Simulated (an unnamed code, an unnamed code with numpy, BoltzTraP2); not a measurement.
## ZnCdS2: hole mobility, acoustic against temperature, fitted and tested on a withheld row

System: ZnCdS2, 1 Zn, 1 Cd and 2 S in the cell, space group P-4m2. Cell as run: a = 3.928, b = 3.928, c = 5.654 Å, angles 90.0, 90.0, 90.0°, 4 atoms. From the study “ZnCdS2: polar coupling, polarons and model mobilities”.

Method: DFT PBEsol, scalar-relativistic, plane waves, PAW (unnamed code). Settings shared by all rows: cutoff 420 eV. The relaxation-time mobilities include in-scattering, computed again from the inputs after a first pass without it. The continuum model cannot tell whether a carrier traps itself on a few atoms, as holes do in many halides and oxides. Two models stand side by side: the polaron model dresses the carrier and counts polar modes alone, while the relaxation-time model keeps the bare mass and adds acoustic and impurity scattering, so their mobilities need not agree. Hellwarth's formula also reads low where kT is well under the phonon energy, by about 3kT/2ħω. These are closed-form models on parabolic, isotropic bands, good for trends.

Models at n = N_ionised = 1e16 cm^-3; no intervalley or optical deformation scattering.

The table, with one value held back:

```tsv
temperature (K)	hole mobility, acoustic (cm²/Vs)
100	6160
150	3350
200	2180
300	1190
400	770
500	?
700	333
```

**Question.** What hole mobility, acoustic should the row at temperature = 500 K hold? Fit a suitable law to the other rows.

**Law.** Phonon-limited mobilities often follow a power of the temperature over a limited range, a straight line of ln μ against ln T. Only rows from 200 K up are used. In symbols, ln μ = c0 + c1 ln T, with hole mobility, acoustic in cm²/Vs.

**Fit.** Least squares on 4 rows: the means are 5.88617 for ln T and 6.80582 for ln μ; the sums about the means are Sxx = 0.832076 and Sxy = -1.2486. So c1 = Sxy/Sxx = -1.5006 and c0 = 6.80582 − c1 × 5.88617 = 15.638.

```tsv
temperature (K)	ln T	ln μ	computed	fit	computed − fit
200	5.2983	7.6871	2180	2180.6	-0.6
300	5.7038	7.0817	1190	1186.6	3.4
400	5.9915	6.6464	770	770.6	-0.6
700	6.5511	5.8081	333	332.8	0.2
```

The exponent is c1 = -1.5, so μ goes as T^-1.5 over this range. This recovers the T^(−3/2) law that the deformation-potential formula has built in.

**Prediction.** At temperature = 500 K, ln T = 6.2146, the fit gives ln μ = 6.3124, so the law predicts 551.4 cm²/Vs. The computed value is 551 cm²/Vs, within one unit of its last digit of the prediction. The row lies between fitted rows, so this is an interpolation.

Measured cost of this study's runs, whether or not they are used above (PBEsol, ZnCdS2, 4 atoms), all on 2 threads of Arm Neoverse V2, shared host:

| program | run | k-mesh | cutoff | dense mesh | runs | wall time |
| --- | --- | --- | --- | --- | --- | --- |
| unnamed code | SCF | 4×4×4 | 420 eV | – | 1 | 2.1 s |
| unnamed code | cell relaxation | 8×8×6 | 420 eV | – | 2 | 25 to 31 s each |
| unnamed code | SCF, dense-mesh levels and bands, from a saved state | 8×8×6 | 420 eV | 14×14×10 | 1 | 35 s |
| unnamed code | SCF and states at listed k-points, from a saved state | 8×8×6 | 420 eV | – | 1 | 19 s |
| BoltzTraP2 | BoltzTraP2 interpolation and integration | – | – | 14×14×10 | 1 | 5.2 s |
| unnamed code | relaxation of atoms and states at listed k-points | 6×6×4 | 420 eV | – | 6 | 8.9 to 29 s each |
| unnamed code | SCF | 6×6×4 | 420 eV | – | 1 | 7.2 s |
| unnamed code | DFPT phonons | 8×8×6 | 420 eV | – | 1 | 4.8 min |

[Launcher and loader lines and one remark on files are left out of these logs.]

[Logs are printed without paths, hosts, clocks, repeated set-up lines and the standing remarks that a program may print on its own settings, such as how far it seeks lower states.]

[Hosts, paths, dates, database ids (printed as entryN), source tags and the programs' standing remarks are cut or masked in the printed files.]
